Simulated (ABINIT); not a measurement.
# LiBr (Fm-3m): a self-consistent loop beyond G0W0, cycle by cycle, part 2 of 3

Wanted: G0W0 and self-consistent gaps of LiBr (Fm-3m), with the cost of the cycles.

ABINIT 10.8.3; PBE and many-body steps on it, plane waves. Known limits of the many-body steps: not at the basis limit; no spin-orbit coupling; coarse k mesh.

So far. Step 4 (G0W0): The gap on the mesh goes from 4.94 eV to 7.07 eV, a correction of +2.13 eV. Step 5 (QSGW, cycle 1): Against G0W0 in ABINIT (4×4×4 mesh, 141 bands, screening to 190.5 eV, Godby-Needs plasmon pole), the gap moves by +0.486 eV.

## (6) Screening, 4×4×4 mesh, 141 bands, screening to 190.5 eV

This step: RPA screening on PBE, plane waves, norm-conserving pseudopotentials.

Contents of run.abi:

```
acell 3*1.0 Angstrom
rprim 
  0.000000000000 2.750650000000 2.750650000000
  2.750650000000 0.000000000000 2.750650000000
  2.750650000000 2.750650000000 0.000000000000
ntypat 2
znucl 3 35
natom 2
typat 1 2
xred 
  0.000000000000 0.000000000000 0.000000000000
  0.500000000000 0.500000000000 0.500000000000
pp_dirpath "pseudos"
pseudos "Li.upf, Br.upf"
ecut 33
ngkpt 4 4 4
nshiftk 1
shiftk 0 0 0
kptopt 1
chksymbreak 0
istwfk *1
occopt 1
irdwfk 1
optdriver 3
nband 141
ecuteps 7
inclvkb 2
awtr 1
symchi 1
gwcalctyp 28
mbpt_sciss 2.803 eV
nqptdm 1
qptdm 
  0 0 0
indata_prefix "in"
outdata_prefix "out"
tmpdata_prefix "tmp"
```

On the command line:

```sh
OMP_NUM_THREADS=1 mpirun -n 8 abinit run.abi > log
```

Log:

```text
.Version 10.8.3 of ABINIT. v10.8.2 released Aug 2026.

 Symmetries : space group Fm -3 m (#225); Bravais cF (face-center cubic)
[... echo of the input left out ...]
== DATASET  1 ==================================================================
-   mpi_nproc: 8, omp_nthreads: 1 (-1 if OMP is not activated)

--- !DatasetInfo
iteration_state: {dtset: 1, }
dimensions: {natom: 2, nkpt: 8, mband: 141, nsppol: 1, nspinor: 1, nspden: 1, mpw: 2637, }
cutoff_energies: {ecut:  33.0, pawecutdg:  -1.0, }
electrons: {nelect:   1.00000000E+01, charge:   0.00000000E+00, occopt:   1.00000000E+00, tsmear:   1.00000000E-02, }

 SCREENING: Calculation of the susceptibility and dielectric matrices

 Based on a program developped by R.W. Godby, V. Olevano, G. Onida, and L. Reining.
 Incorporated in ABINIT by V. Olevano, G.-M. Rignanese, and M. Torrent.
.Using double precision arithmetic ; gwpc =  8

[... cell and pseudopotentials left out ...]
--------------------------------------------------------------------------------

 ==== K-mesh for the wavefunctions ====
 Number of points in the irreducible wedge :     8
[... list of points left out ...]
 Together with 48 symmetry operations and time-reversal symmetry
 yields    64 points in the full Brillouin Zone.

 ==== Q-mesh for the screening function ====
 Number of points in the irreducible wedge :     8
[... list of points left out ...]
 Together with 48 symmetry operations and time-reversal symmetry
 yields    64 points in the full Brillouin Zone.

 setmesh: FFT mesh size selected  =    27x   27x   27
          total number of points  =        19683

 vcoul_init : cutoff-mode = AUXILIARY_FUNCTION
 q-points for optical limit:   1
     1)      0.000010    0.000020    0.000030

 Dielectric matrix will be calculated only for some
 selected q points provided by the user through the input variables
 nqptdm and qptdm

- screening: taking advantage of time-reversal symmetry
- Maximum band index for partially occupied states nbvw = 5
- Remaining bands to be divided among processors   nbcw = 136
- Number of bands treated by each node ~17

 rdqps: reading QP wavefunctions of the previous step
        looking for file in_QPS
 file not found, 1st iteration initialized with KS eigenelements

 screening : performing a first self-consistency
 update of the energies in W by a scissor operator
 applying a scissor operator of [eV] :   2.803

 Number of electrons calculated from density =   10.0000; Expected =   10.0000
 average of density, n =  0.035601
 r_s =    1.8857
 omega_plasma =   18.2008 [eV]

 calculating chi0 at frequencies [eV] :
  1    0.000000E+00    0.000000E+00
  2    0.000000E+00    1.820075E+01

--------------------------------------------------------------------------------
  q-point number  1        q = ( 0.000000, 0.000000, 0.000000) [r.l.u.]
--------------------------------------------------------------------------------
[... chi0 elements left out ...]
 For q-point:  0.000010 0.000020 0.000030
  dielectric constant =   2.7926
  dielectric constant without local fields =   3.2031

  Average fulfillment of the sum rule on Im[epsilon] for q-point    1 :     97.97  [%]
[... wings left out ...]
== END DATASET(S) ==============================================================
================================================================================

 -outvars: echo values of variables after computation  --------
           etotal      0.0000000000E+00
            nband         141
             nkpt           8
          spgroup         225
 [... the other variables as echoed above ...]

 Calculation completed.
```

Run time: 2.9 s. Hardware: 8 MPI ranks of AMD EPYC 7R43, shared host; peak memory 0.15 GiB.

Numbers from this step:

```
ε∞ with local fields, on this mesh, along the program's q direction : 2.793
the same without local fields                                       : 3.203
plasma frequency                                                    : 18.20 eV
plane waves in the screening matrix                                 : 259
```

This screening uses the functional's bands under a rigid shift, the mean opening of the cycle before.

## (7) Screening, 4×4×4 mesh, 141 bands, screening to 190.5 eV

This step: RPA screening on PBE from quasiparticle energies and orbitals, plane waves, norm-conserving pseudopotentials.

Edit run.abi of step 6 so:

```diff
@@ -29,7 +29,13 @@
 symchi 1
+irdqps 1
 gwcalctyp 28
-mbpt_sciss 2.803 eV
-nqptdm 1
+nqptdm 7
 qptdm 
-  0 0 0
+  0.2500000000 0.0000000000 0.0000000000
+  0.5000000000 0.0000000000 0.0000000000
+  0.2500000000 0.2500000000 0.0000000000
+  0.5000000000 0.2500000000 0.0000000000
+  -0.2500000000 0.2500000000 0.0000000000
+  0.5000000000 0.5000000000 0.0000000000
+  -0.2500000000 0.5000000000 0.2500000000
 indata_prefix "in"
```

Contents of mrgscr.stdin:

```
2
merged
q0_SCR
out_SCR
1
```

On the command line:

```sh
OMP_NUM_THREADS=1 mpirun -n 8 abinit run.abi > log; mrgscr < mrgscr.stdin
```

Log:

```text
.Version 10.8.3 of ABINIT. v10.8.2 released Aug 2026.

 Symmetries : space group Fm -3 m (#225); Bravais cF (face-center cubic)
[... echo of the input left out ...]
== DATASET  1 ==================================================================
-   mpi_nproc: 8, omp_nthreads: 1 (-1 if OMP is not activated)

--- !DatasetInfo
iteration_state: {dtset: 1, }
dimensions: {natom: 2, nkpt: 8, mband: 141, nsppol: 1, nspinor: 1, nspden: 1, mpw: 2637, }
cutoff_energies: {ecut:  33.0, pawecutdg:  -1.0, }
[...]
q-point number  1        q = ( 0.250000, 0.000000, 0.000000) [r.l.u.]
--------------------------------------------------------------------------------
[... chi0 elements left out ...]
  Average fulfillment of the sum rule on Im[epsilon] for q-point    2 :    113.64  [%]

--------------------------------------------------------------------------------
  q-point number  2        q = ( 0.500000, 0.000000, 0.000000) [r.l.u.]
--------------------------------------------------------------------------------
[... chi0 elements left out ...]
  Average fulfillment of the sum rule on Im[epsilon] for q-point    3 :    106.23  [%]

 [... 5 further q-points ...]
```

Wall time 8 s (8 MPI ranks); peak memory 1.1 GiB; 62 s of CPU time.

Numbers from this step:

| Quantity | Value |
| --- | --- |
| plasma frequency | 18.20 eV |
| plane waves in the screening matrix | 259 |

This screening reads the quasiparticle levels of the cycle before.

## (8) QSGW, cycle 2

The corrected levels of the last cycle go back in.

This step: QSGW on PBE, plane waves, norm-conserving pseudopotentials.

Edit run.abi of step 7 so:

```diff
@@ -23,12 +23,10 @@
 irdwfk 1
-optdriver 3
+optdriver 4
 nband 141
-ecuteps 7
-inclvkb 2
-awtr 1
-symchi 1
-irdqps 1
 gwcalctyp 28
-nqptdm 7
-qptdm 
+ecutsigx 33
+symsigma 0
+nkptgw 8
+kptgw 
+  0.0000000000 0.0000000000 0.0000000000
   0.2500000000 0.0000000000 0.0000000000
@@ -40,2 +38,16 @@
   -0.2500000000 0.5000000000 0.2500000000
+bdgw 
+  1 15
+  1 15
+  1 15
+  1 15
+  1 15
+  1 15
+  1 15
+  1 15
+ecuteps 7
+irdscr 1
+ppmodel 1
+irdqps 1
+rhoqpmix 0.3
 indata_prefix "in"
```

On the command line:

```sh
OMP_NUM_THREADS=1 mpirun -n 8 abinit run.abi > log
```

Log:

```text
.Version 10.8.3 of ABINIT. v10.8.2 released Aug 2026.

 Symmetries : space group Fm -3 m (#225); Bravais cF (face-center cubic)
[... echo of the input left out ...]
== DATASET  1 ==================================================================
-   mpi_nproc: 8, omp_nthreads: 1 (-1 if OMP is not activated)

--- !DatasetInfo
iteration_state: {dtset: 1, }
dimensions: {natom: 2, nkpt: 8, mband: 141, nsppol: 1, nspinor: 1, nspden: 1, mpw: 2637, }
cutoff_energies: {ecut:  33.0, pawecutdg:  -1.0, }
[...]
.  kptgw no:  3; Maximum DeltaE = (  -1.863  -0.152) for band index:  2
[...]
.  kptgw no:  7; Maximum DeltaE = (  -1.762  -0.008) for band index:  2
.  kptgw no:  8; Maximum DeltaE = (  -1.907  -0.063) for band index:  2

== END DATASET(S) ==============================================================
================================================================================

 -outvars: echo values of variables after computation  --------
           etotal      0.0000000000E+00
            nband         141
             nkpt           8
          spgroup         225
 [... the other variables as echoed above ...]

 Calculation completed.
```

It took 2.4 min on 8 MPI ranks; peak memory 2.3 GiB; 19 min of CPU time.

This step gave:

```
quasiparticle gap on the mesh                         : 7.939 eV
gap of the density functional on the mesh             : 4.938 eV
k of the valence top                                  : 0, 0, 0
k of the conduction bottom                            : 0, 0, 0
least direct quasiparticle gap on the computed points : 7.939 eV
```

Against the cycle before, the gap moves by +0.380 eV.

## (9) Screening, 4×4×4 mesh, 141 bands, screening to 190.5 eV

This step: RPA screening on PBE, plane waves, norm-conserving pseudopotentials.

Contents of run.abi:

```
acell 3*1.0 Angstrom
rprim 
  0.000000000000 2.750650000000 2.750650000000
  2.750650000000 0.000000000000 2.750650000000
  2.750650000000 2.750650000000 0.000000000000
ntypat 2
znucl 3 35
natom 2
typat 1 2
xred 
  0.000000000000 0.000000000000 0.000000000000
  0.500000000000 0.500000000000 0.500000000000
pp_dirpath "pseudos"
pseudos "Li.upf, Br.upf"
ecut 33
ngkpt 4 4 4
nshiftk 1
shiftk 0 0 0
kptopt 1
chksymbreak 0
istwfk *1
occopt 1
irdwfk 1
optdriver 3
nband 141
ecuteps 7
inclvkb 2
awtr 1
symchi 1
gwcalctyp 28
mbpt_sciss 3.182 eV
nqptdm 1
qptdm 
  0 0 0
indata_prefix "in"
outdata_prefix "out"
tmpdata_prefix "tmp"
```

Log:

```text
.Version 10.8.3 of ABINIT. v10.8.2 released Aug 2026.

 Symmetries : space group Fm -3 m (#225); Bravais cF (face-center cubic)
[... echo of the input left out ...]
== DATASET  1 ==================================================================
-   mpi_nproc: 8, omp_nthreads: 1 (-1 if OMP is not activated)

--- !DatasetInfo
iteration_state: {dtset: 1, }
dimensions: {natom: 2, nkpt: 8, mband: 141, nsppol: 1, nspinor: 1, nspden: 1, mpw: 2637, }
cutoff_energies: {ecut:  33.0, pawecutdg:  -1.0, }
[...]
[... chi0 elements left out ...]
 For q-point:  0.000010 0.000020 0.000030
  dielectric constant =   2.7394
  dielectric constant without local fields =   3.1313

  Average fulfillment of the sum rule on Im[epsilon] for q-point    1 :     98.92  [%]
[... wings left out ...]
== END DATASET(S) ==============================================================
================================================================================

 -outvars: echo values of variables after computation  --------
           etotal      0.0000000000E+00
            nband         141
             nkpt           8
          spgroup         225
 [... the other variables as echoed above ...]

 Calculation completed.
```

The job ended after 2.9 s (8 MPI ranks; peak memory 0.14 GiB; 21 s of CPU time).

This step gave:

| Item | Value |
| --- | --- |
| ε∞ with local fields, on this mesh, along the program's q direction | 2.739 |
| the same without local fields | 3.131 |
| plasma frequency | 18.20 eV |
| plane waves in the screening matrix | 259 |

This screening uses the functional's bands under a rigid shift, the mean opening of the cycle before.

## (10) Screening, 4×4×4 mesh, 141 bands, screening to 190.5 eV

This step: RPA screening on PBE from quasiparticle energies and orbitals, plane waves, norm-conserving pseudopotentials.

Edit run.abi of step 9 so:

```diff
@@ -29,7 +29,13 @@
 symchi 1
+irdqps 1
 gwcalctyp 28
-mbpt_sciss 3.182 eV
-nqptdm 1
+nqptdm 7
 qptdm 
-  0 0 0
+  0.2500000000 0.0000000000 0.0000000000
+  0.5000000000 0.0000000000 0.0000000000
+  0.2500000000 0.2500000000 0.0000000000
+  0.5000000000 0.2500000000 0.0000000000
+  -0.2500000000 0.2500000000 0.0000000000
+  0.5000000000 0.5000000000 0.0000000000
+  -0.2500000000 0.5000000000 0.2500000000
 indata_prefix "in"
```

mrgscr.stdin is that of step 7.

On the command line:

```sh
OMP_NUM_THREADS=1 mpirun -n 8 abinit run.abi > log; mrgscr < mrgscr.stdin
```

Log:

```text
.Version 10.8.3 of ABINIT. v10.8.2 released Aug 2026.

 Symmetries : space group Fm -3 m (#225); Bravais cF (face-center cubic)
[... echo of the input left out ...]
== DATASET  1 ==================================================================
-   mpi_nproc: 8, omp_nthreads: 1 (-1 if OMP is not activated)

--- !DatasetInfo
iteration_state: {dtset: 1, }
dimensions: {natom: 2, nkpt: 8, mband: 141, nsppol: 1, nspinor: 1, nspden: 1, mpw: 2637, }
cutoff_energies: {ecut:  33.0, pawecutdg:  -1.0, }
[...]
q-point number  1        q = ( 0.250000, 0.000000, 0.000000) [r.l.u.]
--------------------------------------------------------------------------------
[... chi0 elements left out ...]
  Average fulfillment of the sum rule on Im[epsilon] for q-point    2 :    115.43  [%]

--------------------------------------------------------------------------------
  q-point number  2        q = ( 0.500000, 0.000000, 0.000000) [r.l.u.]
--------------------------------------------------------------------------------
[... chi0 elements left out ...]
  Average fulfillment of the sum rule on Im[epsilon] for q-point    3 :    107.96  [%]

 [... 5 further q-points ...]
```

The job ended after 7.5 s (8 MPI ranks; peak memory 1.1 GiB; 58 s of CPU time).

Numbers from this step:

```
plasma frequency                    : 18.20 eV
plane waves in the screening matrix : 259
```

This screening reads the quasiparticle levels of the cycle before.

## (11) QSGW, cycle 3

This step: QSGW on PBE, plane waves, norm-conserving pseudopotentials.

Edit run.abi of step 10 so:

```diff
@@ -23,12 +23,10 @@
 irdwfk 1
-optdriver 3
+optdriver 4
 nband 141
-ecuteps 7
-inclvkb 2
-awtr 1
-symchi 1
-irdqps 1
 gwcalctyp 28
-nqptdm 7
-qptdm 
+ecutsigx 33
+symsigma 0
+nkptgw 8
+kptgw 
+  0.0000000000 0.0000000000 0.0000000000
   0.2500000000 0.0000000000 0.0000000000
@@ -40,2 +38,16 @@
   -0.2500000000 0.5000000000 0.2500000000
+bdgw 
+  1 15
+  1 15
+  1 15
+  1 15
+  1 15
+  1 15
+  1 15
+  1 15
+ecuteps 7
+irdscr 1
+ppmodel 1
+irdqps 1
+rhoqpmix 0.3
 indata_prefix "in"
```

On the command line:

```sh
OMP_NUM_THREADS=1 mpirun -n 8 abinit run.abi > log
```

Log:

```text
.Version 10.8.3 of ABINIT. v10.8.2 released Aug 2026.

 Symmetries : space group Fm -3 m (#225); Bravais cF (face-center cubic)
[... echo of the input left out ...]
== DATASET  1 ==================================================================
-   mpi_nproc: 8, omp_nthreads: 1 (-1 if OMP is not activated)

--- !DatasetInfo
iteration_state: {dtset: 1, }
dimensions: {natom: 2, nkpt: 8, mband: 141, nsppol: 1, nspinor: 1, nspden: 1, mpw: 2637, }
cutoff_energies: {ecut:  33.0, pawecutdg:  -1.0, }
[...]
.  kptgw no:  3; Maximum DeltaE = (   0.401  -0.007) for band index:  2
[...]
.  kptgw no:  7; Maximum DeltaE = (   0.209  -0.022) for band index:  2
.  kptgw no:  8; Maximum DeltaE = (   0.254  -0.057) for band index:  2

== END DATASET(S) ==============================================================
================================================================================

 -outvars: echo values of variables after computation  --------
           etotal      0.0000000000E+00
            nband         141
             nkpt           8
          spgroup         225
 [... the other variables as echoed above ...]

 Calculation completed.
```

Wall time 2.4 min (8 MPI ranks); peak memory 2.3 GiB.

Numbers from this step:

```yaml
quasiparticle_gap_on_the_mesh: 8.093 eV
gap_of_the_density_functional_on_the_mesh: 4.938 eV
k_of_the_valence_top: 0, 0, 0
k_of_the_conduction_bottom: 0, 0, 0
least_direct_quasiparticle_gap_on_the_computed_points: 8.093 eV
```

Against the cycle before, the gap moves by +0.154 eV.

## (12) Screening, 4×4×4 mesh, 141 bands, screening to 190.5 eV

This step: RPA screening on PBE, plane waves, norm-conserving pseudopotentials.

Contents of run.abi:

```
acell 3*1.0 Angstrom
rprim 
  0.000000000000 2.750650000000 2.750650000000
  2.750650000000 0.000000000000 2.750650000000
  2.750650000000 2.750650000000 0.000000000000
ntypat 2
znucl 3 35
natom 2
typat 1 2
xred 
  0.000000000000 0.000000000000 0.000000000000
  0.500000000000 0.500000000000 0.500000000000
pp_dirpath "pseudos"
pseudos "Li.upf, Br.upf"
ecut 33
ngkpt 4 4 4
nshiftk 1
shiftk 0 0 0
kptopt 1
chksymbreak 0
istwfk *1
occopt 1
irdwfk 1
optdriver 3
nband 141
ecuteps 7
inclvkb 2
awtr 1
symchi 1
gwcalctyp 28
mbpt_sciss 3.332 eV
nqptdm 1
qptdm 
  0 0 0
indata_prefix "in"
outdata_prefix "out"
tmpdata_prefix "tmp"
```

Log:

```text
.Version 10.8.3 of ABINIT. v10.8.2 released Aug 2026.

 Symmetries : space group Fm -3 m (#225); Bravais cF (face-center cubic)
[... echo of the input left out ...]
== DATASET  1 ==================================================================
-   mpi_nproc: 8, omp_nthreads: 1 (-1 if OMP is not activated)

--- !DatasetInfo
iteration_state: {dtset: 1, }
dimensions: {natom: 2, nkpt: 8, mband: 141, nsppol: 1, nspinor: 1, nspden: 1, mpw: 2637, }
cutoff_energies: {ecut:  33.0, pawecutdg:  -1.0, }
[...]
[... chi0 elements left out ...]
 For q-point:  0.000010 0.000020 0.000030
  dielectric constant =   2.7193
  dielectric constant without local fields =   3.1043

  Average fulfillment of the sum rule on Im[epsilon] for q-point    1 :     99.29  [%]
[... wings left out ...]
== END DATASET(S) ==============================================================
================================================================================

 -outvars: echo values of variables after computation  --------
           etotal      0.0000000000E+00
            nband         141
             nkpt           8
          spgroup         225
 [... the other variables as echoed above ...]

 Calculation completed.
```

Wall time 3 s (8 MPI ranks); peak memory 0.14 GiB; 21 s of CPU time.

Numbers from this step:

```yaml
eps_infinity_with_local_fields_on_this_mesh_along_the_program_s_q_direction: 2.719
the_same_without_local_fields: 3.104
plasma_frequency: 18.20 eV
plane_waves_in_the_screening_matrix: 259
```

This screening uses the functional's bands under a rigid shift, the mean opening of the cycle before.

## (13) Screening, 4×4×4 mesh, 141 bands, screening to 190.5 eV

This step: RPA screening on PBE from quasiparticle energies and orbitals, plane waves, norm-conserving pseudopotentials.

Edit run.abi of step 12 so:

```diff
@@ -29,7 +29,13 @@
 symchi 1
+irdqps 1
 gwcalctyp 28
-mbpt_sciss 3.332 eV
-nqptdm 1
+nqptdm 7
 qptdm 
-  0 0 0
+  0.2500000000 0.0000000000 0.0000000000
+  0.5000000000 0.0000000000 0.0000000000
+  0.2500000000 0.2500000000 0.0000000000
+  0.5000000000 0.2500000000 0.0000000000
+  -0.2500000000 0.2500000000 0.0000000000
+  0.5000000000 0.5000000000 0.0000000000
+  -0.2500000000 0.5000000000 0.2500000000
 indata_prefix "in"
```

mrgscr.stdin is that of step 10.

On the command line:

```sh
OMP_NUM_THREADS=1 mpirun -n 8 abinit run.abi > log; mrgscr < mrgscr.stdin
```

Log:

```text
.Version 10.8.3 of ABINIT. v10.8.2 released Aug 2026.

 Symmetries : space group Fm -3 m (#225); Bravais cF (face-center cubic)
[... echo of the input left out ...]
== DATASET  1 ==================================================================
-   mpi_nproc: 8, omp_nthreads: 1 (-1 if OMP is not activated)

--- !DatasetInfo
iteration_state: {dtset: 1, }
dimensions: {natom: 2, nkpt: 8, mband: 141, nsppol: 1, nspinor: 1, nspden: 1, mpw: 2637, }
cutoff_energies: {ecut:  33.0, pawecutdg:  -1.0, }
[...]
q-point number  1        q = ( 0.250000, 0.000000, 0.000000) [r.l.u.]
--------------------------------------------------------------------------------
[... chi0 elements left out ...]
  Average fulfillment of the sum rule on Im[epsilon] for q-point    2 :    115.81  [%]

--------------------------------------------------------------------------------
  q-point number  2        q = ( 0.500000, 0.000000, 0.000000) [r.l.u.]
--------------------------------------------------------------------------------
[... chi0 elements left out ...]
  Average fulfillment of the sum rule on Im[epsilon] for q-point    3 :    108.17  [%]

 [... 5 further q-points ...]
```

It took 7.5 s on 8 MPI ranks; peak memory 1.1 GiB; 57 s of CPU time.

Numbers from this step:

| Item | Value |
| --- | --- |
| plasma frequency | 18.20 eV |
| plane waves in the screening matrix | 259 |

This screening reads the quasiparticle levels of the cycle before.

(Continued in part 3 of 3.)

[Paths, hosts, dates, memory and timing lines, banners, echoed tables and standing remarks are left out of the program output.]

[Logs are printed without paths, hosts, clocks, repeated set-up lines and the standing remarks that a program may print on its own settings, such as how far it seeks lower states.]

[Runs of the session that timed out or met a known fault of the program may be left out.]

[Hosts, paths, dates, database ids (printed as entryN), source tags and the programs' standing remarks are cut or masked in the printed files.]

[G0W0 gaps are taken among the corrected bands and points alone; a level outside them can change the order at an edge.]

[Where the unnamed code stands beside ABINIT at settings called matched, ABINIT's density can come from a denser mesh and the files from another edition; pairs whose starting gaps differed by over 0.03 eV were left out, so agreement reads better than it is.]
